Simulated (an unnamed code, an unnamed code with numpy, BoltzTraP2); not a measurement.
## Strain and the band edges of MoS2

What does a small strain do to the gap and valleys of MoS2? The cell was relaxed beforehand at this level; its volume lies 1.1 % over that of the starting entry.

Calculated with the unnamed code; DFT PBEsol, scalar-relativistic, plane waves, PAW.

This is a report of a sequence of runs, with most program output left out.

## (1) Starting point

Symmetry: R3m, No. 160, trigonal system. The conventional cell has a = 3.143 Å, b = 3.143 Å, c = 18.846 Å, α = 90.00°, β = 90.00°, γ = 120.00°. Nearest to Mo lie 6 S at 2.39 Å. Nearest to S lie 3 Mo at 2.39 Å. Nearest to S lie 3 Mo at 2.39 Å. Farther neighbours and most contacts between anions are not listed.

## (2) Tight relaxation

The runs that follow take small differences, which need a base closer to rest than an ordinary relaxation gives.

input.yaml

```yaml
crystal:
  lattice:
    - [1.5715565282, 0.9073384144, 6.2818355385]
    - [-1.5715565282, 0.9073384144, 6.2818355385]
    - [0.0, -1.8146773395, 6.2818354647]
  atoms:
    - { symbol: Mo, position: [1.0001015366, 0.0001015366, 0.0001015366] }
    - { symbol: S, position: [0.2507718236, 0.2507718236, 0.2507718236] }
    - { symbol: S, position: [0.4161266398, 0.4161266398, 0.4161266398] }
kpoints:
  mp_grid: { grid: [12, 12, 12] }
hamiltonian:
  xc: pbesol
scf:
  occupations: { method: fixed }
output:
  forces: true
  stress: true
  eigenvalues: true
  write_density: true
  write_potential: true
  elf: true
  volumetric_format: npy
relax:
  adjacent_minimum: "off"
  f_tol: 0.001
  max_steps: 60
  cell: { stress_tol: 0.01 }
```

The run is started by

```bash
$ dft run input.yaml --threads 2 --pin off --max-ram 5120MiB --backend cpu --events-out ev --progress --plain --runs-dir out
```

Wall time 17 s (2 threads of Intel Xeon Platinum 8375C at 2.90GHz (Ice Lake), shared host); peak memory 0.56 GiB.

Little changed from the start: no atom moved by 0.005 Å and no cell edge by 0.1 %.

Numbers from this step:

* free energy: -6670.1680 eV
* pressure: 0.001816 GPa
* energy per atom: -2223.3893 eV
* volume per atom: 17.91 Å³
* VBM k: -0.5, -0.5, -0.5
* CBM k: 0, 0.1667, -0.1667
* gap on the ground-state mesh: 1.005 eV
* direct gap on the ground-state mesh: 1.795 eV

## (3) Effective masses

The curvature is taken from levels at small steps around each extremum, in 13 directions and at two step lengths.

input.yaml

```yaml
crystal:
  lattice:
    - [1.5715565282, 0.9073384143, 6.2818355385]
    - [-1.5715565282, 0.9073384143, 6.2818355385]
    - [0.0, -1.8146773395, 6.2818354647]
  atoms:
    - { symbol: Mo, position: [1.0001015366, 0.0001015366, 0.0001015366] }
    - { symbol: S, position: [0.2507718236, 0.2507718236, 0.2507718236] }
    - { symbol: S, position: [0.4161266398, 0.4161266398, 0.4161266398] }
kpoints:
  mp_grid: { grid: [12, 12, 12] }
hamiltonian:
  xc: pbesol
scf:
  occupations: { method: gaussian, width: 0.01 }
  n_extra_bands: 9
output:
  eigenvalues: true
  eigenstates:
    kpoints:
      - [0.0, 0.180064107, -0.180064107]
      - [0.002000968, 0.178063139, -0.180064107]
      - [0.001155259, 0.181219366, -0.182374626]
      - [0.007998281, 0.188062388, -0.172065825]
      - [0.00223179, 0.1794661, -0.18169789]
      - [0.000598006, 0.177832317, -0.178430323]
      - [0.007070537, 0.184304848, -0.174408468]
      - [-0.004240741, 0.17299357, -0.185719746]
      [... 151 more points cut here ...]
checkpoint:
  read: start.run
  write: ck
  compress: false
  write_wavefunctions: false
  write_every: 100000
```

Run time: 14 s. Hardware: 2 threads; peak memory 0.55 GiB; 27 s of CPU time.

Numbers from this step:

```yaml
gap: 0.9871 eV
least_direct_gap_at_the_extrema: 2.298 eV
```

Principal masses from central differences at 0.008 and 0.03 1/Å; none where several bands meet, where no mass tensor could be fitted or where the gap at the point is too small for a parabola; further search points (duplicates, points on the flank of a listed extremum, points without a mass tensor) are left out. Band extrema:

| band | point | k1 | k2 | k3 | valleys in the zone | degeneracy | E - E_VBM (eV) | direct gap there (eV) | m1 (m_e) | m2 (m_e) | m3 (m_e) | DOS mass of one valley (m_e) | conductivity mass (m_e) | non-parabolicity (1/eV) |
| --- | --- | --- | --- | --- | --- | --- | --- | --- | --- | --- | --- | --- | --- | --- |
| conduction | (0,0.18,-0.18) | 0 | 0.1801 | -0.1801 | 6 | 1 | 0.9871 | 2.401 | 0.537 | 0.607 | 0.791 | 0.637 | 0.629 | - |
| valence | T | -0.5 | -0.5 | -0.5 | 1 | 1 | 0 | 2.298 | 0.818 | 0.846 | 0.846 | 0.837 | 0.837 | - |

The refined gap is 0.987 eV, 18 meV under the value on the ground-state mesh, which misses an extremum.

## (4) Strained cell: uniform, +0.5 %

Uniform scaling of the cell gives the volume potentials and the stiffness against it.

The cell differs from the one that the last finished run ended in (a 6.539 → 6.571 Å, b 6.539 → 6.571 Å, c 6.539 → 6.571 Å).

input.yaml

```yaml
crystal:
  lattice:
    - [1.5794143109, 0.9118751064, 6.3132447162]
    - [-1.5794143109, 0.9118751064, 6.3132447162]
    - [0.0, -1.8237507262, 6.313244642]
  atoms:
    - { symbol: Mo, position: [1.0001015366, 0.0001015366, 0.0001015366] }
    - { symbol: S, position: [0.2507718236, 0.2507718236, 0.2507718236] }
    - { symbol: S, position: [0.4161266398, 0.4161266398, 0.4161266398] }
kpoints:
  mp_grid: { grid: [9, 9, 9] }
hamiltonian:
  xc: pbesol
scf:
  occupations: { method: gaussian, width: 0.01 }
  n_extra_bands: 6
output:
  forces: true
  stress: true
  eigenvalues: true
  eigenstates:
    kpoints:
      - [0.0, -0.180064107, 0.180064107]
      - [-0.180064107, 0.0, 0.180064107]
      - [-0.180064107, 0.180064107, 0.0]
      - [-0.164939707, 0.5, 0.164939707]
      - [-0.164939707, 0.164939707, 0.5]
      - [0.5, -0.164939707, 0.164939707]
      - [0.5, 0.5, 0.5]
  write_potential: true
  volumetric_format: npy
relax:
  adjacent_minimum: "off"
  f_tol: 0.002
  max_steps: 30
```

Wall time 17 s (2 threads); peak memory 0.45 GiB; 33 s of CPU time.

Relaxation path:

| step | energy less that of the first step (eV) | largest force component (eV/Å) |
| --- | --- | --- |
| 1 | 0.0000 | 0.2465 |
| 2 | -0.0026 | 0.1107 |
| 3 | -0.0032 | 0.0004 |
| 4 | -0.0032 | 0.0003 |

Forces are held to the 6 operations that the run works with; a distortion that breaks them can't arise in this run.

The atoms that moved most (Å):

| atom | dx | dy | dz | length |
| --- | --- | --- | --- | --- |
| S3 | 0.000 | 0.000 | -0.013 | 0.013 |
| S2 | 0.000 | 0.000 | 0.013 | 0.013 |

Final coordinates:

```xyz
3
Lattice="1.5794 0.9119 6.3132 -1.5794 0.9119 6.3132 0.0000 -1.8238 6.3132" Properties=species:S:1:pos:R:3 pbc="T T T"
Mo    1.5794    0.9119    6.3152
S     0.0000    0.0000    4.7625
S     0.0000    0.0000    7.8684
```

From the run's Fermi level; bands 1 to 13 are filled. Levels at the listed points:

| k1 | k2 | k3 | band 11 (eV) | band 12 (eV) | band 13 (eV) | band 14 (eV) | band 15 (eV) | band 16 (eV) |
| --- | --- | --- | --- | --- | --- | --- | --- | --- |
| 0 | -0.1801 | 0.1801 | -3.222 | -2.091 | -1.971 | 0.4662 | 1.382 | 1.865 |
| -0.1801 | 0 | 0.1801 | -3.222 | -2.091 | -1.971 | 0.4662 | 1.382 | 1.865 |
| -0.1801 | 0.1801 | 0 | -3.222 | -2.091 | -1.971 | 0.4662 | 1.382 | 1.865 |
| -0.1649 | 0.5 | 0.1649 | -4.099 | -3.312 | -1.185 | 0.5524 | 1.814 | 2.516 |
| -0.1649 | 0.1649 | 0.5 | -4.099 | -3.312 | -1.185 | 0.5524 | 1.814 | 2.516 |
| 0.5 | -0.1649 | 0.1649 | -4.099 | -3.312 | -1.185 | 0.5524 | 1.814 | 2.516 |
| 0.5 | 0.5 | 0.5 | -2.669 | -2.669 | -0.5384 | 1.701 | 1.701 | 1.909 |

The pressure is -0.97 GPa.

## (5) Strained cell: uniform, -0.5 %

The same strain reversed: the difference of the two runs gives the linear term.

The cell differs from the one that the last finished run ended in (a 6.571 → 6.506 Å, b 6.571 → 6.506 Å, c 6.571 → 6.506 Å).

Changes to input.yaml since step 4:

```diff
@@ -2,5 +2,5 @@
   lattice:
-    - [1.5794143109, 0.9118751064, 6.3132447162]
-    - [-1.5794143109, 0.9118751064, 6.3132447162]
-    - [0.0, -1.8237507262, 6.313244642]
+    - [1.5636987456, 0.9028017223, 6.2504263608]
+    - [-1.5636987456, 0.9028017223, 6.2504263608]
+    - [0.0, -1.8056039528, 6.2504262874]
   atoms:
```

Run time: 18 s. Hardware: 2 threads; peak memory 0.46 GiB; 35 s of CPU time.

Step by step:

| step | energy less that of the first step (eV) | largest force component (eV/Å) |
| --- | --- | --- |
| 1 | 0.0000 | 0.2591 |
| 2 | -0.0029 | 0.0927 |
| 3 | -0.0033 | 0.0003 |
| 4 | -0.0033 | 0.0003 |

Forces are held to the 6 operations that the run works with; a distortion that breaks them can't arise in this run.

The atoms that moved most (Å):

| atom | dx | dy | dz | length |
| --- | --- | --- | --- | --- |
| S3 | 0.000 | 0.000 | 0.013 | 0.013 |
| S2 | 0.000 | 0.000 | -0.013 | 0.013 |

The relaxed structure:

```cif
data_structure
_symmetry_space_group_name_H-M 'P 1'
_symmetry_Int_Tables_number 1
_cell_length_a 6.5060
_cell_length_b 6.5060
_cell_length_c 6.5060
_cell_angle_alpha 27.814
_cell_angle_beta 27.814
_cell_angle_gamma 27.814
_cell_volume 52.94
loop_
_atom_site_label
_atom_site_type_symbol
_atom_site_fract_x
_atom_site_fract_y
_atom_site_fract_z
_atom_site_occupancy
Mo1 Mo 0.00010 0.00010 0.00010 1
S2 S 0.25008 0.25008 0.25008 1
S3 S 0.41682 0.41682 0.41682 1
```

From the run's Fermi level; bands 1 to 13 are filled. Levels at the listed points:

| k1 | k2 | k3 | band 11 (eV) | band 12 (eV) | band 13 (eV) | band 14 (eV) | band 15 (eV) | band 16 (eV) |
| --- | --- | --- | --- | --- | --- | --- | --- | --- |
| 0 | -0.1801 | 0.1801 | -3.158 | -2.076 | -1.924 | 0.4384 | 1.508 | 1.957 |
| -0.1801 | 0 | 0.1801 | -3.158 | -2.076 | -1.924 | 0.4384 | 1.508 | 1.957 |
| -0.1801 | 0.1801 | 0 | -3.158 | -2.076 | -1.924 | 0.4384 | 1.508 | 1.957 |
| -0.1649 | 0.5 | 0.1649 | -4.129 | -3.345 | -1.126 | 0.7303 | 1.788 | 2.619 |
| -0.1649 | 0.1649 | 0.5 | -4.129 | -3.345 | -1.126 | 0.7303 | 1.788 | 2.619 |
| 0.5 | -0.1649 | 0.1649 | -4.129 | -3.345 | -1.126 | 0.7303 | 1.788 | 2.619 |
| 0.5 | 0.5 | 0.5 | -2.549 | -2.549 | -0.5295 | 1.828 | 1.828 | 1.996 |

The pressure is 1.04 GPa.

## (6) Strained cell: along x, +0.5 %

A stretch along x gives the potentials and stresses for that axis.

Changes to input.yaml since step 5:

```diff
@@ -2,5 +2,5 @@
   lattice:
-    - [1.5636987456, 0.9028017223, 6.2504263608]
-    - [-1.5636987456, 0.9028017223, 6.2504263608]
-    - [0.0, -1.8056039528, 6.2504262874]
+    - [1.5794143109, 0.9073384143, 6.2818355385]
+    - [-1.5794143109, 0.9073384143, 6.2818355385]
+    - [0.0, -1.8146773395, 6.2818354647]
   atoms:
```

Run time: 47 s. Hardware: 2 threads; peak memory 0.58 GiB.

No atom moved by 0.005 Å in the relaxation.

From the run's Fermi level; bands 1 to 13 are filled. Levels at the listed points:

| k1 | k2 | k3 | band 11 (eV) | band 12 (eV) | band 13 (eV) | band 14 (eV) | band 15 (eV) | band 16 (eV) |
| --- | --- | --- | --- | --- | --- | --- | --- | --- |
| 0 | -0.1801 | 0.1801 | -3.205 | -2.091 | -1.97 | 0.4505 | 1.416 | 1.877 |
| -0.1801 | 0 | 0.1801 | -3.205 | -2.091 | -1.97 | 0.4505 | 1.416 | 1.877 |
| -0.1801 | 0.1801 | 0 | -3.221 | -2.097 | -1.952 | 0.4533 | 1.393 | 1.903 |
| -0.1649 | 0.5 | 0.1649 | -4.114 | -3.323 | -1.175 | 0.5906 | 1.799 | 2.535 |
| -0.1649 | 0.1649 | 0.5 | -4.112 | -3.33 | -1.177 | 0.5907 | 1.802 | 2.543 |
| 0.5 | -0.1649 | 0.1649 | -4.114 | -3.323 | -1.175 | 0.5906 | 1.799 | 2.535 |
| 0.5 | 0.5 | 0.5 | -2.662 | -2.629 | -0.5317 | 1.713 | 1.742 | 1.9 |

## (7) Strained cell: along x, -0.5 %

Changes to input.yaml since step 6:

```diff
@@ -2,4 +2,4 @@
   lattice:
-    - [1.5794143109, 0.9073384143, 6.2818355385]
-    - [-1.5794143109, 0.9073384143, 6.2818355385]
+    - [1.5636987456, 0.9073384143, 6.2818355385]
+    - [-1.5636987456, 0.9073384143, 6.2818355385]
     - [0.0, -1.8146773395, 6.2818354647]
```

The job ended after 37 s (2 threads; peak memory 0.57 GiB).

No atom moved by 0.005 Å in the relaxation.

From the run's Fermi level; bands 1 to 13 are filled. Levels at the listed points:

| k1 | k2 | k3 | band 11 (eV) | band 12 (eV) | band 13 (eV) | band 14 (eV) | band 15 (eV) | band 16 (eV) |
| --- | --- | --- | --- | --- | --- | --- | --- | --- |
| 0 | -0.1801 | 0.1801 | -3.174 | -2.078 | -1.926 | 0.4543 | 1.473 | 1.945 |
| -0.1801 | 0 | 0.1801 | -3.174 | -2.078 | -1.926 | 0.4543 | 1.473 | 1.945 |
| -0.1801 | 0.1801 | 0 | -3.157 | -2.072 | -1.945 | 0.4514 | 1.496 | 1.918 |
| -0.1649 | 0.5 | 0.1649 | -4.115 | -3.335 | -1.136 | 0.6908 | 1.803 | 2.6 |
| -0.1649 | 0.1649 | 0.5 | -4.116 | -3.328 | -1.134 | 0.6908 | 1.8 | 2.591 |
| 0.5 | -0.1649 | 0.1649 | -4.115 | -3.335 | -1.136 | 0.6908 | 1.803 | 2.6 |
| 0.5 | 0.5 | 0.5 | -2.591 | -2.557 | -0.5383 | 1.785 | 1.815 | 1.957 |

## (8) Strained cell: along z, +0.5 %

A stretch along z gives the potentials and stresses for that axis.

Changes to input.yaml since step 7:

```diff
@@ -2,5 +2,5 @@
   lattice:
-    - [1.5636987456, 0.9073384143, 6.2818355385]
-    - [-1.5636987456, 0.9073384143, 6.2818355385]
-    - [0.0, -1.8146773395, 6.2818354647]
+    - [1.5715565282, 0.9073384143, 6.3132447162]
+    - [-1.5715565282, 0.9073384143, 6.3132447162]
+    - [0.0, -1.8146773395, 6.313244642]
   atoms:
```

Run time: 14 s. Hardware: 2 threads; peak memory 0.46 GiB.

From the run's Fermi level; bands 1 to 13 are filled. Levels at the listed points:

| k1 | k2 | k3 | band 11 (eV) | band 12 (eV) | band 13 (eV) | band 14 (eV) | band 15 (eV) | band 16 (eV) |
| --- | --- | --- | --- | --- | --- | --- | --- | --- |
| 0 | -0.1801 | 0.1801 | -3.182 | -2.079 | -1.943 | 0.4654 | 1.45 | 1.913 |
| -0.1801 | 0 | 0.1801 | -3.182 | -2.079 | -1.943 | 0.4654 | 1.45 | 1.913 |
| -0.1801 | 0.1801 | 0 | -3.182 | -2.079 | -1.943 | 0.4654 | 1.45 | 1.913 |
| -0.1649 | 0.5 | 0.1649 | -4.105 | -3.323 | -1.148 | 0.6485 | 1.813 | 2.572 |
| -0.1649 | 0.1649 | 0.5 | -4.105 | -3.323 | -1.148 | 0.6485 | 1.813 | 2.572 |
| 0.5 | -0.1649 | 0.1649 | -4.105 | -3.323 | -1.148 | 0.6485 | 1.813 | 2.572 |
| 0.5 | 0.5 | 0.5 | -2.602 | -2.602 | -0.5483 | 1.769 | 1.769 | 1.963 |

The relaxation ends 0.4 meV an atom lower, with a largest force component of 1.5e-4 eV/Å.

## (9) Strained cell: along z, -0.5 %

The opposite sign, so that central differences cancel the even orders.

Changes to input.yaml since step 8:

```diff
@@ -2,5 +2,5 @@
   lattice:
-    - [1.5715565282, 0.9073384143, 6.3132447162]
-    - [-1.5715565282, 0.9073384143, 6.3132447162]
-    - [0.0, -1.8146773395, 6.313244642]
+    - [1.5715565282, 0.9073384143, 6.2504263608]
+    - [-1.5715565282, 0.9073384143, 6.2504263608]
+    - [0.0, -1.8146773395, 6.2504262874]
   atoms:
```

Wall time 16 s (2 threads); peak memory 0.46 GiB; 31 s of CPU time.

From the run's Fermi level; bands 1 to 13 are filled. Levels at the listed points:

| k1 | k2 | k3 | band 11 (eV) | band 12 (eV) | band 13 (eV) | band 14 (eV) | band 15 (eV) | band 16 (eV) |
| --- | --- | --- | --- | --- | --- | --- | --- | --- |
| 0 | -0.1801 | 0.1801 | -3.2 | -2.093 | -1.957 | 0.437 | 1.435 | 1.906 |
| -0.1801 | 0 | 0.1801 | -3.2 | -2.093 | -1.957 | 0.437 | 1.435 | 1.906 |
| -0.1801 | 0.1801 | 0 | -3.2 | -2.093 | -1.957 | 0.437 | 1.435 | 1.906 |
| -0.1649 | 0.5 | 0.1649 | -4.127 | -3.338 | -1.166 | 0.6296 | 1.786 | 2.56 |
| -0.1649 | 0.1649 | 0.5 | -4.127 | -3.338 | -1.166 | 0.6296 | 1.786 | 2.56 |
| 0.5 | -0.1649 | 0.1649 | -4.127 | -3.338 | -1.166 | 0.6296 | 1.786 | 2.56 |
| 0.5 | 0.5 | 0.5 | -2.621 | -2.621 | -0.5232 | 1.754 | 1.754 | 1.937 |

The relaxation ends 0.4 meV an atom lower, with a largest force component of 1.9e-4 eV/Å.

## (10) Deformation potentials

Levels of different cells share no zero. Differences between bands need none; single edges are taken against a deep semicore band.

This step: DFT PBEsol, scalar-relativistic, plane waves, PAW (unnamed code with numpy post-processing).

This step gave:

| Quantity | Value |
| --- | --- |
| modulus for uniform scaling (Voigt) | 67.1 GPa |
| conduction volume potential | 3.519 eV, from the deepest semicore band |
| valence volume potential | 2.296 eV, from the deepest semicore band |
| longitudinal constants | 225.1, 225.1, 17.7 GPa, along x, y and z of the run's Cartesian frame, ions relaxed |
| effective acoustic potentials | 3.43, 4.92 eV, electrons and holes, as the scattering model takes them: the volume part, with a shear part where a uniaxial potential or b and d were obtained; below cubic symmetry the r.m.s. over the strain directions that were run, each counted once |
| bulk modulus | 16.9 GPa |
| volume deformation potential of the gap | 1.223 eV, dE_gap/dlnV |
| pressure coefficient of the gap | -289.7 meV/GPa |

Central differences at +-0.005; hydro per unit volume strain; mean over a degenerate set; potential at the nuclei: smooth potential under a Gaussian of 0.2 Å, mean over atoms; neither reference gives absolute potentials. Deformation, by row:

| strain | band | point | kx (Å⁻¹) | ky (Å⁻¹) | kz (Å⁻¹) | dE/d(strain), from the electrostatic potential at the nuclei (eV) | the same from the deepest semicore band (eV) | lowest branch less the mean (eV) | highest branch less the mean (eV) |
| --- | --- | --- | --- | --- | --- | --- | --- | --- | --- |
| hydro | conduction | (0,0.18,-0.18) | 0.36 | -0.623 | 0 | - | 3.519 | - | - |
| hydro | conduction | (0.16,-0.5,-0.16) | -1.329 | 0.006 | 0.167 | - | -3.335 | - | - |
| hydro | valence | T | 0 | 0 | -0.5 | - | 2.296 | - | - |
| xx | conduction | (0,0.18,-0.18) | 0.36 | -0.623 | 0 | - | 4.518 | - | - |
| xx | conduction | (0,0.18,-0.18) | -0.72 | 0 | 0 | - | 5.09 | - | - |
| xx | conduction | (0.16,-0.5,-0.16) | -1.329 | 0.006 | 0.167 | - | -5.128 | - | - |
| xx | conduction | (0.16,-0.5,-0.16) | -0.659 | 1.154 | -0.167 | - | -5.111 | - | - |
| xx | valence | T | 0 | 0 | -0.5 | - | 5.55 | - | - |
| zz | conduction | (0,0.18,-0.18) | 0.36 | -0.623 | 0 | - | 1.162 | - | - |
| zz | conduction | (0.16,-0.5,-0.16) | -1.329 | 0.006 | 0.167 | - | 0.213 | - | - |
| zz | valence | T | 0 | 0 | -0.5 | - | -4.191 | - | - |

One per cent more volume, by uniform scaling, moves the gap of 0.99 eV by +12 meV.

## (11) Outcome

- modulus for uniform scaling (Voigt): 67.1 GPa
- conduction volume potential: 3.519 eV, from the deepest semicore band
- valence volume potential: 2.296 eV, from the deepest semicore band
- longitudinal constants: 225.1, 225.1, 17.7 GPa, along x, y and z of the run's Cartesian frame, ions relaxed
- effective acoustic potentials: 3.43, 4.92 eV, electrons and holes, as the scattering model takes them: the volume part, with a shear part where a uniaxial potential or b and d were obtained; below cubic symmetry the r.m.s. over the strain directions that were run, each counted once
- bulk modulus: 16.9 GPa
- volume deformation potential of the gap: 1.223 eV, dE_gap/dlnV
- pressure coefficient of the gap: -289.7 meV/GPa

What this shows: The gap changes by 1.22 eV per unit of uniform volume strain, and by -290 meV per GPa of hydrostatic pressure. Uniform shrinking of the cell narrows the gap. Pressure strains the axes unevenly, the soft one most, so the pressure coefficient follows from the strain along each axis and is not the volume potential over the bulk modulus. Differences between bands need no reference. Shifts of a single edge depend on the reference, and the one used here is not absolute. Spin–orbit coupling is left out, which can shift and split bands of the heavier elements. If the crystal is layered, the relaxed spacing and all that follows from it lack the dispersion forces that bind the layers. Below cubic symmetry pressure strains the axes unequally, so the pressure coefficient is built from the potentials along the axes and differs from −a/B.

[Launcher and loader lines and one remark on files are left out of these logs.]

[Logs are printed without paths, hosts, clocks, repeated set-up lines and the standing remarks that a program may print on its own settings, such as how far it seeks lower states.]

[Hosts, paths, dates, database ids (printed as entryN), source tags and the programs' standing remarks are cut or masked in the printed files.]
